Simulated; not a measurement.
**The complex V_Si-H in SiO2 (P3_121) at charge −3**

Aim: the structure, spin and electronic states of V_Si-H in SiO2 (P3_121) with charge −3. The model is a cell of 72 host atoms with 1 Si taken out and 1 H put in.

Main program and level: unnamed code; plane-wave PAW DFT, r2SCAN and PBEsol; relaxation and single points of a defect supercell at fixed charge in a uniform background.

**1. The starting structure**

The cell holds 72 atoms: 23 Si, 48 O and 1 H. Cell: a = 9.842 Å, b = 9.842 Å, c = 10.833 Å, α = 90.0°, β = 90.0°, γ = 120.0°. It derives from SiO2 (space group P3_121). Nearest the centre at fractional (0.266, 0.266, 0.500): H72 at 0.61 Å, O9 at 1.61 Å, O13 at 1.61 Å, O15 at 1.62 Å, O4 at 1.62 Å, Si29 at 3.06 Å, Si37 at 3.06 Å, Si11 at 3.06 Å. The cell carries charge −3.

Coordinates:

```xyz
72
Lattice="9.8422 0.0000 0.0000 -4.9211 8.5236 0.0000 0.0000 0.0000 10.8331" Properties=species:S:1:pos:R:3 pbc="T T T"
Si    1.3066    2.2631    0.0000
Si   -1.1539    1.9987    3.6110
Si    2.3079    0.0000    1.8055
O     0.3072    1.7610    4.2497
O     0.7818    3.6474    0.6387
O    -1.0891    3.1152    2.4442
O     1.3715    1.1466    1.1668
O     3.2424    0.6144    2.9723
O     2.7678    2.5008    4.7778
Si   -1.1539    1.9987    9.0276
Si    2.3079    0.0000    7.2220
O     0.3072    1.7610    9.6663
O     0.7818    3.6474    6.0552
O    -1.0891    3.1152    7.8608
O     1.3715    1.1466    6.5833
O     3.2424    0.6144    8.3889
O     2.7678    2.5008   10.1944
Si   -1.1539    6.5249    0.0000
Si   -3.6145    6.2605    3.6110
Si   -0.1527    4.2618    1.8055
O    -2.1533    6.0228    4.2497
O    -1.6787    7.9092    0.6387
O    -3.5496    7.3770    2.4442
O    -1.0891    5.4084    1.1668
O     0.7818    4.8762    2.9723
O     0.3072    6.7626    4.7778
Si   -1.1539    6.5249    5.4165
Si   -3.6145    6.2605    9.0276
Si   -0.1527    4.2618    7.2220
O    -2.1533    6.0228    9.6663
O    -1.6787    7.9092    6.0552
O    -3.5496    7.3770    7.8608
O    -1.0891    5.4084    6.5833
O     0.7818    4.8762    8.3889
O     0.3072    6.7626   10.1944
Si    6.2277    2.2631    0.0000
Si    3.7672    1.9987    3.6110
Si    7.2290    0.0000    1.8055
O     5.2283    1.7610    4.2497
O     5.7029    3.6474    0.6387
O     3.8320    3.1152    2.4442
O     6.2926    1.1466    1.1668
O     8.1635    0.6144    2.9723
O     7.6889    2.5008    4.7778
Si    6.2277    2.2631    5.4165
Si    3.7672    1.9987    9.0276
Si    7.2290    0.0000    7.2220
O     5.2283    1.7610    9.6663
O     5.7029    3.6474    6.0552
O     3.8320    3.1152    7.8608
O     6.2926    1.1466    6.5833
O     8.1635    0.6144    8.3889
O     7.6889    2.5008   10.1944
Si    3.7672    6.5249    0.0000
Si    1.3066    6.2605    3.6110
Si    4.7684    4.2618    1.8055
O     2.7678    6.0228    4.2497
O     3.2424    7.9092    0.6387
O     1.3715    7.3770    2.4442
O     3.8320    5.4084    1.1668
O     5.7029    4.8762    2.9723
O     5.2283    6.7626    4.7778
Si    3.7672    6.5249    5.4165
Si    1.3066    6.2605    9.0276
Si    4.7684    4.2618    7.2220
O     2.7678    6.0228    9.6663
O     3.2424    7.9092    6.0552
O     1.3715    7.3770    7.8608
O     3.8320    5.4084    6.5833
O     5.7029    4.8762    8.3889
O     5.2283    6.7626   10.1944
H     1.8617    2.3532    5.1734
```

The host's dielectric constants go in as inputs: (2.49, 2.49, 2.52) for the electrons alone, (4.64, 4.64, 4.86) with the ions, computed on the host (DFPT, PBEsol, on the r2SCAN cell), and a cell off the functional's own equilibrium shifts the ionic part.

The cell's shortest repeat is 9.8 Å.

Spin is on, and the cell's moment is fixed at 2 μB.

**2. Relaxation, r2SCAN**

Each atom starts 0.05 Å or so off its site in a random direction. Forces are taken at one point at (¼, ¼, ¼). The cell holds 3 electrons more than the neutral one, with a uniform background that keeps it neutral on the whole. The moment is locked at 2 μB to get this spin state; other moments, where tried, are runs of their own.

The input, qm3_M2.relax/input.yaml:

```yaml
crystal:
  lattice:
    - [4.92110207, 0.0, 0.0]
    - [-2.46055103, 4.2617994, 0.0]
    - [0.0, 0.0, 5.41653476]
  atoms:
    - { symbol: Si, position: [0.53102872, 0.53102872, 0.0] }
    - { symbol: Si, position: [0.0, 0.46897128, 0.66666667] }
    - { symbol: Si, position: [0.46897128, 0.0, 0.33333333] }
    - { symbol: O, position: [0.26903805, 0.413213, 0.78458424] }
    - { symbol: O, position: [0.586787, 0.85582505, 0.11791757] }
    - { symbol: O, position: [0.14417495, 0.73096195, 0.4512509] }
    - { symbol: O, position: [0.413213, 0.26903805, 0.21541576] }
    - { symbol: O, position: [0.73096195, 0.14417495, 0.5487491] }
    - { symbol: O, position: [0.85582505, 0.586787, 0.88208243] }
  supercell: [2, 2, 2]
  defects:
    - { vacancy: 9 }
    - { interstitial: { symbol: H, position: [0.327192, 0.276084, 0.477557] } }
total_charge: -3
basis:
  ecutwfc: 500
  xc_grid: 2
hamiltonian:
  xc: r2scan
  pseudopotentials: { kind: paw, paw: { folder: soft_1 } }
kpoints:
  mp_grid: { grid: [1, 1, 1], shift: [0.25, 0.25, 0.25] }
magnetization:
  spin_polarized: true
  initial_magnetization: 2
  spin_locking: { lock_magnetization: hard }
scf:
  occupations: { method: fixed }
  max_iter: 100
output:
  forces: true
  charged_corrections:
    epsilon: [2.49, 2.49, 2.52]
    static_epsilon: [4.64, 4.64, 4.86]
    defect_position: [0.265514, 0.265514, 0.5]
relax:
  f_tol: 0.02
  max_steps: 80
  random_displacement: { amplitude: 0.05, seed: 6446 }
checkpoint:
  write: "../qm3_M2.relax.run"
  compress: false
  write_wavefunctions: true
  write_every: 100000
```

Command:

```sh
$ dft run input.yaml --threads 4 --pin off --max-ram 15073MiB --backend cpu --events-out ev --progress --plain --runs-dir out
```

Numbers of over 12 decimals in the logs are rounded to 6 here.

The log of the run:

```text
[... repeated set-up lines and file paths are left out, and long positions are rounded to six places ...]
Warning: This run holds its total moment fixed (magnetization.spin_locking.lock_magnetization: hard) and mixes its density by anderson or broyden (scf.mixing.algorithm, typed or taken by auto). [...]
Engine: dft, aarch64-unknown-linux-gnu
Pseudopotentials: kind: paw
Pseudopotential: Si, paw, valence charge 4, recommended cutoff 500 eV (meta_gga), soft_1/Si.paw
Pseudopotential: O, paw, valence charge 6, recommended cutoff 500 eV (meta_gga), soft_1/O.paw
Pseudopotential: H, paw, valence charge 1, recommended cutoff 500 eV (meta_gga), soft_1/H.paw
Functional definition: r2SCAN
  parameter k0 = 0.174
  parameter k1 = 0.065
  parameter a1 = 4.9479
  exchange = r2scan_x(k0 = k0, k1 = k1, a1 = a1)
  correlation = r2scan_c
Crystal: 72 atoms, lattice volume = 908.797 Å³
Basis set: ecut = 500 eV, 23025 PW (Γ), exchange–correlation on 144×144×160 points (8 copies of the dense FFT grid, shifted against one another)
Bands: 265, of which v1, the nominal top of the filled ones, is band 192 counted from 1 (191 counted from 0)
Symmetry: 1 space group operations
k-points: 1
Non-local potential: Si, projectors of the file, l = 0: 2, l = 1: 2, l = 2: 1
Non-local potential: O, projectors of the file, l = 0: 2, l = 1: 2, l = 2: 1
Non-local potential: H, projectors of the file, l = 0: 2, l = 1: 1
PAW form: soft (Blöchl's): semilocal exchange-correlation on the pseudo side does not see the compensation charge
PAW frozen core: Si, regenerated for the run's functional (the file was generated under x = pbe(κ = 0.804, μ = 0.219515), c = pbe(β = 0.066725))
PAW frozen core: O, regenerated for the run's functional (the file was generated under x = pbe(κ = 0.804, μ = 0.219515), c = pbe(β = 0.066725))
PAW one-centre angular grid: Si, 302 points (default); XC on 160 Gauss nodes
PAW one-centre angular grid: O, 302 points (default); XC on 160 Gauss nodes
PAW one-centre angular grid: H, 302 points (default); XC on 160 Gauss nodes
Initial density: superposition of atomic densities (chi_scale 0.1, normalization cell, long waves kept (reshape's long-wave potential 0.26 eV rms))
Starting moments: Σ|m| = 2 μB on 72 of 72 sites
Initial wavefunctions: pseudopotential atomic-orbital guess
Functional: x = r2scan, c = r2scan; τ floored in thin density (d = 2e-4 eV/Å³)
SCF iter   1: F=—  HF=-42085.463945 eV  |F-HF|=—  |Δ(HF+E_count)|=         —  Δρ=6.03e-2 (↑5.81e-2 ↓6.03e-2)  dr2=1.16e2  dr2_τ=3.78e0  dr2_m=6.90e-1  M=2.000 μB ∫|m|=2.007 μB  β_m=1.20  ethr=3.10e-3  ⟨swp⟩=5.0  Hψ=1730  notcnv=0  defer=140
preconditioner: auto → Resta (q_TF=auto, 2.363 Å⁻¹)  ε∞=3.0  [insulator: Δε(μ)=0.045 eV  Ē_g=14.923 eV  n_scr=212 (ndim 8)  ℏωp=20.9 eV  f_vac=0.008  ε∞_Penn≈3.0]
spin=Collinear: Resta preconditioning applied to the charge; magnetization (m = ρ↑ − ρ↓) channel mixes plain (no charge-response kernel on spin).
SCF iter   2: F=—  HF=-42066.314186 eV  |F-HF|=—  |Δ(HF+E_count)|=    1.91e1  Δρ=3.04e-2 (↑3.04e-2 ↓3.03e-2)  dr2=3.18e1  dr2_τ=3.51e-1  dr2_m=4.46e-3  M=2.000 μB ∫|m|=2.099 μB  β_m=1.20  ethr=3.10e-3  ⟨swp⟩=3.0  Hψ=945  notcnv=0  defer=141  κ⁻¹=1.0e0(r=1)
SCF iter   3: F=—  HF=-42065.295576 eV  |F-HF|=—  |Δ(HF+E_count)|=    1.02e0  Δρ=2.80e-2 (↑1.59e-2 ↓2.80e-2)  dr2=1.09e1  dr2_τ=2.18e-1  dr2_m=1.10e0  M=2.000 μB ∫|m|=2.229 μB  β_m=1.20  ethr=3.10e-3  ⟨swp⟩=3.0  Hψ=910  notcnv=0  defer=141  κ⁻¹=1.5e-1(r=2)
SCF iter   4: F=—  HF=-42065.458746 eV  |F-HF|=—  |Δ(HF+E_count)|=   1.63e-1  Δρ=1.89e-2 (↑1.38e-2 ↓1.89e-2)  dr2=6.78e0  dr2_τ=8.91e-2  dr2_m=2.11e-1  M=2.000 μB ∫|m|=2.182 μB  β_m=1.20  ethr=2.83e-3  ⟨swp⟩=2.0  Hψ=840  notcnv=0  defer=137  κ⁻¹=1.3e-2(r=3)
SCF iter   5: F=—  HF=-42065.940537 eV  |F-HF|=—  |Δ(HF+E_count)|=   4.82e-1  Δρ=2.29e-2 (↑8.00e-3 ↓2.29e-2)  dr2=6.14e0  dr2_τ=1.47e-1  dr2_m=9.68e-1  M=2.000 μB ∫|m|=2.231 μB  β_m=1.20  ethr=1.77e-3  ⟨swp⟩=3.0  Hψ=779  notcnv=0  defer=141  κ⁻¹=4.2e-3(r=4)
SCF iter   6: F=—  HF=-42065.813539 eV  |F-HF|=—  |Δ(HF+E_count)|=   1.27e-1  Δρ=1.48e-2 (↑5.92e-3 ↓1.48e-2)  dr2=2.80e0  dr2_τ=5.21e-2  dr2_m=3.59e-1  M=2.000 μB ∫|m|=2.188 μB  β_m=1.20  ethr=1.60e-3  ⟨swp⟩=2.0  Hψ=838  notcnv=0  defer=141  κ⁻¹=4.0e-3(r=5)
SCF iter   7: F=—  HF=-42065.717826 eV  |F-HF|=—  |Δ(HF+E_count)|=   9.57e-2  Δρ=9.04e-3 (↑4.54e-3 ↓9.04e-3)  dr2=1.31e0  dr2_τ=1.65e-2  dr2_m=1.06e-1  M=2.000 μB ∫|m|=2.163 μB  β_m=1.20  ethr=7.29e-4  ⟨swp⟩=2.0  Hψ=766  notcnv=0  defer=142  κ⁻¹=7.7e-4(r=6)
SCF iter   8: F=—  HF=-42065.782060 eV  |F-HF|=—  |Δ(HF+E_count)|=   6.42e-2  Δρ=1.77e-2 (↑3.29e-3 ↓1.77e-2)  dr2=3.83e0  dr2_τ=7.25e-2  dr2_m=6.71e-1  M=2.000 μB ∫|m|=2.194 μB  β_m=1.20  ethr=3.40e-4  ⟨swp⟩=2.0  Hψ=768  notcnv=0  defer=142  κ⁻¹=5.0e-4(r=7)
SCF iter   9: F=—  HF=-42065.758600 eV  |F-HF|=—  |Δ(HF+E_count)|=   2.35e-2  Δρ=3.57e-3 (↑1.31e-3 ↓3.57e-3)  dr2=8.07e-2  dr2_τ=1.18e-3  dr2_m=1.98e-2  M=2.000 μB ∫|m|=2.120 μB  β_m=1.20  ethr=3.40e-4  ⟨swp⟩=2.0  Hψ=767  notcnv=0  defer=142  κ⁻¹=4.3e-4(r=8)
SCF iter  10: F=—  HF=-42065.782728 eV  |F-HF|=—  |Δ(HF+E_count)|=   2.41e-2  Δρ=4.45e-3 (↑1.33e-3 ↓4.45e-3)  dr2=1.76e-1  dr2_τ=2.71e-3  dr2_m=3.19e-2  M=2.000 μB ∫|m|=2.131 μB  β_m=1.20  ethr=2.10e-5  ⟨swp⟩=2.5  Hψ=769  notcnv=0  defer=142  κ⁻¹=1.3e-4(r=8)
SCF iter  11: F=—  HF=-42065.799361 eV  |F-HF|=—  |Δ(HF+E_count)|=   1.66e-2  Δρ=2.59e-3 (↑1.21e-3 ↓2.59e-3)  dr2=6.27e-2  dr2_τ=7.20e-4  dr2_m=5.92e-3  M=2.000 μB ∫|m|=2.129 μB  β_m=1.20  ethr=2.10e-5  ⟨swp⟩=2.5  Hψ=692  notcnv=0  defer=142  κ⁻¹=7.3e-5(r=8)
SCF iter  12: F=—  HF=-42065.815593 eV  |F-HF|=—  |Δ(HF+E_count)|=   1.62e-2  Δρ=3.49e-3 (↑5.99e-4 ↓3.49e-3)  dr2=1.42e-1  dr2_τ=2.07e-3  dr2_m=2.58e-2  M=2.000 μB ∫|m|=2.128 μB  β_m=1.20  ethr=1.63e-5  ⟨swp⟩=3.0  Hψ=702  notcnv=0  defer=142  κ⁻¹=5.7e-5(r=8)
SCF iter  13: F=—  HF=-42065.825758 eV  |F-HF|=—  |Δ(HF+E_count)|=   1.02e-2  Δρ=4.22e-3 (↑5.17e-4 ↓4.22e-3)  dr2=2.37e-1  dr2_τ=3.50e-3  dr2_m=3.60e-2  M=2.000 μB ∫|m|=2.130 μB  β_m=1.20  ethr=1.63e-5  ⟨swp⟩=2.5  Hψ=840  notcnv=0  defer=142  κ⁻¹=5.0e-5(r=8)
SCF iter  14: F=—  HF=-42065.827685 eV  |F-HF|=—  |Δ(HF+E_count)|=   1.93e-3  Δρ=4.38e-3 (↑5.77e-4 ↓4.38e-3)  dr2=2.65e-1  dr2_τ=3.94e-3  dr2_m=3.85e-2  M=2.000 μB ∫|m|=2.132 μB  β_m=1.20  ethr=1.63e-5  ⟨swp⟩=2.0  Hψ=395  notcnv=0  defer=137  κ⁻¹=6.2e-6(r=8)
SCF iter  15: F=—  HF=-42065.828725 eV  |F-HF|=—  |Δ(HF+E_count)|=   1.04e-3  Δρ=4.58e-3 (↑5.79e-4 ↓4.58e-3)  dr2=2.89e-1  dr2_τ=4.32e-3  dr2_m=4.22e-2  M=2.000 μB ∫|m|=2.133 μB  β_m=1.20  ethr=1.63e-5  ⟨swp⟩=1.0  Hψ=393  notcnv=0  defer=137  κ⁻¹=8.7e-7(r=8)
[...]
SCF iter   3: F=—  HF=-42069.819687 eV  |F-HF|=—  |Δ(HF+E_count)|=   5.88e-5  Δρ=8.04e-5 (↑7.47e-5 ↓8.04e-5)  dr2=1.45e-4  dr2_τ=2.35e-6  dr2_m=1.72e-6  M=2.000 μB ∫|m|=2.101 μB  β_m=1.20  ethr=1.04e-7  ⟨swp⟩=1.5  Hψ=395  notcnv=0  defer=136  κ⁻¹=4.0e-2(r=2)
SCF iter   4: F=—  HF=-42069.819677 eV  |F-HF|=—  |Δ(HF+E_count)|=   1.06e-5  Δρ=3.42e-5 (↑3.42e-5 ↓2.95e-5)  dr2=2.25e-5  dr2_τ=5.33e-7  dr2_m=4.72e-7  M=2.000 μB ∫|m|=2.101 μB  β_m=1.20  ethr=3.77e-8  ⟨swp⟩=2.0  Hψ=688  notcnv=0  defer=136  κ⁻¹=9.3e-3(r=3)
SCF iter   5: F=—  HF=-42069.820428 eV  |F-HF|=—  |Δ(HF+E_count)|=   7.51e-4  Δρ=5.33e-5 (↑1.72e-5 ↓5.33e-5)  dr2=3.24e-5  dr2_τ=8.28e-7  dr2_m=5.41e-6  M=2.000 μB ∫|m|=2.101 μB  β_m=1.20  ethr=5.87e-9  ⟨swp⟩=3.0  Hψ=690  notcnv=0  defer=136  κ⁻¹=1.4e-3(r=4)
SCF iter   6: F=—  HF=-42069.820428 eV  |F-HF|=—  |Δ(HF+E_count)|=   6.00e-7  Δρ=1.62e-5 (↑1.48e-5 ↓1.62e-5)  dr2=3.98e-6  dr2_τ=8.98e-8  dr2_m=1.12e-7  M=2.000 μB ∫|m|=2.101 μB  β_m=1.20  ethr=5.87e-9  ⟨swp⟩=2.5  Hψ=691  notcnv=0  defer=136  κ⁻¹=3.1e-4(r=5)
SCF iter   7: F=—  HF=-42069.820428 eV  |F-HF|=—  |Δ(HF+E_count)|=   5.08e-7  Δρ=1.16e-5 (↑9.58e-6 ↓1.16e-5)  dr2=1.86e-6  dr2_τ=4.58e-8  dr2_m=9.25e-8  M=2.000 μB ∫|m|=2.101 μB  β_m=1.20  ethr=1.04e-9  ⟨swp⟩=2.0  Hψ=688  notcnv=0  defer=136  κ⁻¹=2.0e-4(r=6)
SCF iter   8: F=—  HF=-42069.820429 eV  |F-HF|=—  |Δ(HF+E_count)|=   6.83e-7  Δρ=2.27e-6 (↑2.21e-6 ↓2.27e-6)  dr2=1.28e-7  dr2_τ=2.27e-9  dr2_m=1.87e-9  M=2.000 μB ∫|m|=2.101 μB  β_m=1.20  ethr=4.86e-10  ⟨swp⟩=2.0  Hψ=690  notcnv=0  defer=136  κ⁻¹=2.0e-5(r=7)
SCF iter   9: F=-42069.820429 eV  HF=-42069.820429 eV  |F-HF|=2.89e-8  |Δ(HF+E_count)|=   5.23e-8  Δρ=1.35e-6 (↑1.22e-6 ↓1.35e-6)  dr2=3.82e-8  dr2_τ=9.33e-10  dr2_m=7.45e-10  M=2.000 μB ∫|m|=2.101 μB  ethr=2.60e-11  ⟨swp⟩=4.0  Hψ=1284  notcnv=0
SCF 16 converged in 9 iterations: F = -42069.820429 eV  dr2 = 3.82e-8
relax step  16: F+E_penalty+E_count = -42069.82042889 eV  Δ(F+E_penalty+E_count) = -1.400e-4 eV  max|allowed force component| = 7.342e-3 eV/Å  Δτ_max = 0.0050 Å  (9 SCF iters, accepted)
NSCF: frozen V_eff on 1 k-points
the band table was solved once a step of the walk had ended and its energy, with any forces and stress, was formed, with the checks that follow a solve (2846 applications of the Hamiltonian). They found nothing against the state; [...]
iter 1 solved again at ethr=9.92e-12 eV; its pass at ethr=3.10e-3 eV (dr2=3.81e-8 eV) is discarded
SCF iter   1: F=—  HF=-42069.820429 eV  |F-HF|=—  |Δ(HF+E_count)|=         —  Δρ=1.35e-6 (↑1.22e-6 ↓1.35e-6)  dr2=3.81e-8  dr2_τ=9.33e-10  dr2_m=7.45e-10  M=2.000 μB ∫|m|=2.101 μB  β_m=1.20  ethr=9.92e-12  ⟨swp⟩=1.0  Hψ=1472  notcnv=0
SCF iter   2: F=-42069.820429 eV  HF=-42069.820429 eV  |F-HF|=1.94e-8  |Δ(HF+E_count)|=   1.48e-8  Δρ=9.30e-7 (↑9.23e-7 ↓9.30e-7)  dr2=2.15e-8  dr2_τ=4.16e-10  dr2_m=2.96e-11  M=2.000 μB ∫|m|=2.101 μB  ethr=9.92e-12  ⟨swp⟩=3.0  Hψ=1073  notcnv=0
SCF 17 converged in 2 iterations: F = -42069.820429 eV  dr2 = 2.15e-8
NSCF: frozen V_eff on 1 k-points
the band table was solved once a step of the walk had ended and its energy, with any forces and stress, was formed, with the checks that follow a solve (1825 applications of the Hamiltonian). They found nothing against the state; [...]
SCF converged after 2 iterations
Stability not checked: this state was not tested for a lower state beside it, because the mixer in use, unlike msr1, does not test its closes by its own steps (another_mixer; see scf.mixing.algorithm and scf.lower_state_search)
Magnetization: 2.0000 μB (193.0000 up, 191.0000 down)
Absolute magnetization: 2.1009 μB (∫|ρ↑−ρ↓|, with the PAW one-centre terms)
Spin contamination: 0.0070 ħ² per cell (⟨S²⟩ above its minimum at these occupations)
Per-site moments (μB) at R_I (Å): [(0.00178924, 0.664667), (0.00140292, 0.655426), (0.00186596, 0.663220), [... 69 left out ...]
Free energy (F): -42069.820429 eV
Harris-Foulkes:  -42069.820429 eV  (|F-HF|=1.94e-8)
Internal energy: -42069.820429 eV  (E = F + TS)
E sigma→0 (E₀):  -42069.820429 eV
Fermi energy:    6.769324 (↑ 9.037411, ↓ 3.686078) eV
--- Per-component energies (eV) ---
  E_band       = -1965.338354
  E_kinetic    = 9389.419224
  E_local      = -23349.030120  (includes V_loc(G=0)·N_el)
  E_nonlocal   = 2976.627113
  E_hartree    = 8553.989780
  E_xc         = -4698.410204
  E_vxc        = -6214.472442  (∫ρ·V_xc dr)
  E_paw        = -19883.942900  (= ΣΔE_a)
  E_vpaw       = -2265.336677  (= ΣTr[D̂ρ^β])
  E_aug_tail   = 0.013515  (compensation charges beyond the density's cutoff)
  E_vtau       = 389.461112  (kinetic-family band-sum trace: ∫τ·v_τ [+ j·A + Jᵃ·Aᵃ] dr)
  E_ewald      = -15055.195702
  E_core_change = -3.291135  (= ΣΔE_core)
  E_smearing   = -0.000000  (= −TS)
  E_closure    = 0.000000  (closes the sum)
  E_deformation_potential = -34.823560  (in the stress; not in F)
  Σ components = -42069.820429   (vs F -42069.820429, Δ=0.00e0)
--- Forces (eV/Å), atoms counted from 1 ---
  atom   1  Si    -0.00103931     0.00132707     0.00035470
  atom   2  Si     0.00347290    -0.00053182     0.00345744
  [... 1 atom left out ...]
  atom   4  O     -0.00068341     0.00097618    -0.00112814
  [... 4 atoms left out ...]
  atom   9  O     -0.00512256     0.00355493    -0.00190013
  [... 1 atom left out ...]
  atom  11  Si    -0.00675318     0.00659859    -0.00476008
  [... 1 atom left out ...]
  atom  13  O      0.00083002     0.00520774     0.00434633
  [... 1 atom left out ...]
  atom  15  O      0.00705022    -0.00739808     0.00124261
  [... 13 atoms left out ...]
  atom  29  Si     0.00430181     0.00057511    -0.00194111
  [... 7 atoms left out ...]
  atom  37  Si    -0.00036956     0.00338985     0.00023302
  [... 6 atoms left out ...]
  atom  44  O     -0.00387268    -0.00096590    -0.00011908
  [... 27 atoms left out ...]
  atom  72  H      0.00406466    -0.00634337    -0.00044213
  max |Σ_I F_I| component: 1.79e-3 eV/Å
--- Charged-cell corrections in eV (Makov–Payne, q = -3.000 e, ε = [4.640, 4.640, 4.860]) ---
  F (periodic)     = -42069.820429  (uncorrected; the corrections below are reported, never added to it)
  E_corr1          = +4.031771  (monopole, q²α_M/2ε̄L, of the cell on which ε is isotropic)
  F Makov-Payne    = -42065.788658  (F + E_corr1; no measured alignment; for a localised charge, not one spread in a band: unchecked)
  no potential alignment in this run, which stands beside a crystal: run the host's input off dft write-host-input, and read the two finished runs by dft place-levels (neither reads a slab, a wire or a sheet, whose cell leaves a vacuum)
--- Band table (eV) ---
  k-point 0 ↑: bands = ["-18.5621", "-18.3987", "-18.3925", "-18.3357", [... 257 left out ...] "14.6918", "14.7347", "14.7726", "14.8071"]
  k-point 0 ↓: bands = ["-18.5436", "-18.3803", "-18.3750", "-18.3172", [... 257 left out ...] "14.7599", "14.8025", "14.8321", "14.8736"]
--- Relaxed structure (16 steps of the walk, 16 accepted, 0 SCFs on fresh bases) ---
  F+E_penalty+E_count = -42069.82042889 eV   max|allowed force component| = 7.342e-3 eV/Å
  atoms:
    - { symbol: Si, position: [0.260995, 0.261238, -0.000735] }
    - { symbol: Si, position: [0.007992, 0.216715, 0.345390] }
    [... 1 atom left out ...]
    - { symbol: O, position: [0.130497, 0.165771, 0.388184] }
    [... 4 atoms left out ...]
    - { symbol: O, position: [0.463488, 0.319666, 0.460472] }
    [... 1 atom left out ...]
    - { symbol: Si, position: [0.217620, 0.005091, 0.655081] }
    [... 1 atom left out ...]
    - { symbol: O, position: [0.323744, 0.464374, 0.539379] }
    [... 1 atom left out ...]
    - { symbol: O, position: [0.167917, 0.128271, 0.611028] }
    [... 13 atoms left out ...]
    - { symbol: Si, position: [0.250526, 0.503073, 0.650935] }
    [... 7 atoms left out ...]
    - { symbol: Si, position: [0.502634, 0.247986, 0.344859] }
    [... 6 atoms left out ...]
    - { symbol: O, position: [0.931289, 0.279488, 0.448972] }
    [... 27 atoms left out ...]
    - { symbol: H, position: [0.391885, 0.362915, 0.485697] }
```

It took 13 min on 4 threads of Arm Neoverse V2, shared host; peak memory 3.6 GiB.

Step by step:

```csv
step,energy less that of the first step (eV),largest force component (eV/Å)
1,0.0000,4.2258
2,-2.1812,2.6411
3,-3.6641,0.5589
4,-3.8131,0.4094
5,-3.9018,0.3258
6,-3.9328,0.4314
7,-3.9594,0.1949
8,-3.9776,0.1464
9,-3.9899,0.2226
10,-3.9929,0.2125
11,-3.9930,0.2219
12,-3.9937,0.0715
13,-3.9964,0.1578
14,-3.9964,0.0525
15,-3.9970,0.0553
16,-3.9971,0.0073
```

The atoms that moved most (Å, from the sites as typed, ahead of the random displacement, the mean shift of all atoms taken out):

```csv
atom,dx,dy,dz,length
H72,0.207,0.742,0.084,0.774
O13,0.117,0.312,-0.216,0.397
O4,0.159,-0.347,-0.049,0.384
O9,0.218,0.225,0.206,0.375
O15,-0.353,-0.052,0.032,0.358
Si2,0.163,-0.150,0.126,0.255
Si11,-0.194,0.045,-0.130,0.237
Si29,0.140,0.028,-0.175,0.226
```

The largest force component ends at 0.0073 eV/Å, within the tolerance of 0.02 eV/Å. The energy fell by 4.00 eV, counted from the randomly displaced start.

The atoms nearest to the centre after the run:

```csv
atom,distance (Å)
H72,1.139
O4,1.701
O15,1.702
O13,1.794
O9,1.796
Si2,2.871
Si11,2.899
Si29,2.917
Si37,2.950
```

Neighbours of the added atoms: H72: O9 1.03, O13 1.57, Si37 2.46 Å.

(Part 1 of 2 ends here.)

[Logs are printed without paths, hosts, clocks, repeated set-up lines and the standing remarks that a program may print on its own settings, such as how far it seeks lower states.]

[Hosts, paths, dates, database ids (printed as entryN), source tags and the programs' standing remarks are cut or masked in the printed files.]

[A defect's name tells the site on which it was built; relaxed atoms can leave that site.]

[For some hosts the program warned that the k-mesh of the response run may be too coarse for force constants and the static dielectric constant; such warnings are not shown here.]
